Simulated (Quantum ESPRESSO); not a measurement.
# Irreducible k-points of a Γ-centred 4×4×4 mesh for rock-salt MgO

## What is wanted

A ground-state calculation on MgO solves for the electron states separately at each k-point, so its cost is close to proportional to the number of points treated. Symmetry makes many points of a regular mesh equivalent, and only one of each equivalent set has to be computed. This memo finds how many remain for the two-atom cell, first by dividing the mesh by the order of the symmetry group and then by an exact count.

| quantity | symbol | value | unit | origin |
| --- | --- | --- | --- | --- |
| divisions along reciprocal vector 1 | n_1 | 4 | – | setting of the run |
| divisions along reciprocal vector 2 | n_2 | 4 | – | setting of the run |
| divisions along reciprocal vector 3 | n_3 | 4 | – | setting of the run |
| order of the point group | ∣P∣ | 48 | – | from the space group |
| order of the group acting on k (point group with k → −k added) | ∣G∣ | 48 | – | from the space group |
| mesh points with k ≡ −k | F(I) | 8 | – | 2 for each even division and 1 for each odd one, multiplied |

## Which points are equivalent

Let the crystal be unchanged by r → Rr + t, with R a rotation, reflection or inversion. If ψ(r) is a Bloch state of wave vector k, then ψ′(r) = ψ(R⁻¹(r − t)) has the same energy. Under a lattice translation T it behaves as

ψ′(r + T) = exp(ik·R⁻¹T) ψ′(r) = exp(i(Rk)·T) ψ′(r)

so its wave vector is Rk, and

E_n(Rk) = E_n(k)

The shift t has dropped out. In a non-magnetic crystal time reversal also gives E_n(−k) = E_n(k). The group G acting on k is therefore the point group with inversion added. MgO already has an inversion centre, so time reversal adds nothing and |G| stays at 48.

Two wave vectors that differ by a reciprocal-lattice vector are the same point. With b₁, b₂, b₃ the primitive reciprocal vectors, the mesh is

k = (m₁b₁ + m₂b₂ + m₃b₃)/4, each mᵢ = 0, 1, 2, 3

Since 4k is a reciprocal-lattice vector, so is 4Rk. Every operation thus maps the mesh onto itself.

## The rough division

The mesh holds

N = n₁n₂n₃ = 4 × 4 × 4 = 64 points

A point has at most |G| distinct images, which gives the lower bound

N/|G| = 64/48 = 1.33

This cannot be the answer: the count must be an integer, and Γ already forms a set by itself. The division would be exact only if every point had 48 distinct images.

## The exact formula

Count all pairs (R, k) for which Rk is the same point as k. Taken operation by operation, their number is Σ_R F(R), where F(R) is the number of mesh points that R leaves in place.

Now count the same pairs point by point. If g_k operations leave k in place, then each image of k is reached by g_k operations, and k has |G|/g_k images. All members of this set have the same g_k, so the set contributes

(|G|/g_k) × g_k = |G|

pairs, whatever its size. Equating the two counts gives Burnside's lemma:

N_irr = (1/|G|) Σ_R F(R)

## Fixed points on this mesh

In units of 2π/a, with a the cubic lattice constant, the reciprocal vectors are

b₁ = (−1, 1, 1), b₂ = (1, −1, 1), b₃ = (1, 1, −1)

Writing each operation in this basis turns "left in place" into conditions on the mᵢ, where ≡ means equal up to a multiple of 4.

- **Identity:** no condition, 64 points.
- **Mirror:** x ↔ y exchanges b₁ and b₂, so m₁ ≡ m₂. The other type, z → −z, requires m₁ + m₂ ≡ m₃. Either way two indices are free: 16 points.
- **Inversion:** 2mᵢ ≡ 0, so each index is 0 or 2: 8 points.
- **Twofold rotation:** inversion times x ↔ y requires m₁ ≡ −m₂ and 2m₃ ≡ 0. Inversion times z → −z requires m₁ ≡ m₂ − m₃ and 2m₃ ≡ 0. Each leaves 8 points.
- **Fourfold rotation about z:** (m₁, m₂, m₃) → (m₂, m₂ − m₃, m₂ − m₁), so m₁ ≡ m₂ and m₃ ≡ 0: 4 points.
- **Fourfold rotoinversion:** the same map with all signs reversed requires m₁ ≡ −m₂ and m₃ ≡ 2m₂: 4 points.
- **Threefold rotation about [111]:** the indices are permuted cyclically, so all three are equal: 4 points.
- **Threefold rotoinversion:** the indices are equal and also satisfy 2mᵢ ≡ 0: 2 points.

Operations of the same type about other equivalent axes or planes give the same counts.

operations of G on this mesh, gathered by kind and by the number of mesh points that each leaves in place (from the rotation matrices in the basis of the cell: F counts the solutions of (Rᵀ − 1)k = integer vector on the mesh):

| kind of operation | number of operations | fixed points F of each | product |
| --- | --- | --- | --- |
| identity | 1 | 64 | 64 |
| mirror | 9 | 16 | 144 |
| inversion | 1 | 8 | 8 |
| twofold rotation | 9 | 8 | 72 |
| fourfold rotation | 6 | 4 | 24 |
| fourfold rotoinversion | 6 | 4 | 24 |
| threefold rotation | 8 | 4 | 32 |
| threefold rotoinversion | 8 | 2 | 16 |

The last column adds up to

Σ_R F(R) = 64 + 144 + 8 + 72 + 24 + 24 + 32 + 16 = 384

and therefore

N_irr = 384/48 = 8

The saving against the full mesh is

N/N_irr = 64/8 = 8

which is a share η = 8/48 = 0.17 of the ideal factor |G|.

If time reversal were the only symmetry, G would contain just the identity and k → −k, and the same lemma would give

N_TR = (N + F(I))/2 = (64 + 8)/2 = 36

## Answer and check

| quantity | this estimate | held against | unit | estimate less reference |
| --- | --- | --- | --- | --- |
| irreducible k-points, against the number that the program reduced the mesh to | 8 | 8 (a) | – | 0 |
| rough estimate, against the same number | 1.33 | 8 (a) | – | −6.67 (factor 0.17) |

(a) Full calculation: Quantum ESPRESSO 7.5, DFT, PBE, plane waves, norm-conserving pseudopotentials.

**Eight k-points have to be computed.** For the stated symmetry and mesh this is an exact integer with no error bar. The program's reduction gives the same number. It rests on the same symmetry and mesh, so the agreement checks the counting and not the density functional. The starting structure of the run came from the Materials Project.

The rough division is too low by 6.67 points, and the reason can be shown: this mesh has no general point at all.

- If two indices are equal, the point lies on a mirror of the x ↔ y type.
- If one index is zero, it lies on a mirror of the type x ↔ −y. That mirror keeps b₁ and b₂ and sends b₃ to −(b₁ + b₂ + b₃), which fixes the points with m₃ ≡ 0.
- The only indices left are 1, 2 and 3 in some order. Since 1 + 2 = 3, these points lie on a mirror of the z → −z type.

Every point is thus fixed by at least one mirror, and no set can have more than 24 members. On denser meshes the mirror planes hold a smaller share of the points, and the saving approaches |G|.

The count does not say whether the mesh is dense enough. That takes a series of runs on finer meshes, continued until the required quantity stops changing within the tolerance of the application.

## Range of validity

**Temperature.** Uniform thermal expansion keeps the cubic symmetry and the count. A snapshot with thermally displaced atoms does not, and needs its own group.

**Strain and displacement.** A strain that distorts the cubic shape, or a shift of the Mg sublattice against the O sublattice, lowers the group. The crystal remains non-magnetic, so the count on a 4×4×4 mesh cannot exceed 36.

**Size and doping.** A supercell, slab or substituted atom calls for a new cell, mesh and group; the lemma then applies with those. A change of electron number alone, with the structure and the non-magnetic state kept, leaves the count unchanged.

**Coupling.** Spin–orbit coupling leaves the result intact in the non-magnetic crystal. Magnetic order can remove time reversal, and if no operation relating different k-points survives, all 64 must be computed.

**Mesh.** A mesh shifted off Γ need not be mapped onto itself by every operation. The count must then use only the operations that do preserve it.

Measured cost of this study's runs, whether or not they are used above (Quantum ESPRESSO's pw.x, PBE, MgO, 2 atoms, cutoff 76 Ry), all on 8 MPI ranks of Arm Neoverse V2, shared host:

| run | k-mesh | bands | wall time |
| --- | --- | --- | --- |
| SCF | 8×8×8 | – | 1.4 s |
| states at fixed density | 4×4×4 | 56 | 1.1 s |

Each time is that of one step. Some steps read the files of earlier runs, which need not all be listed here.
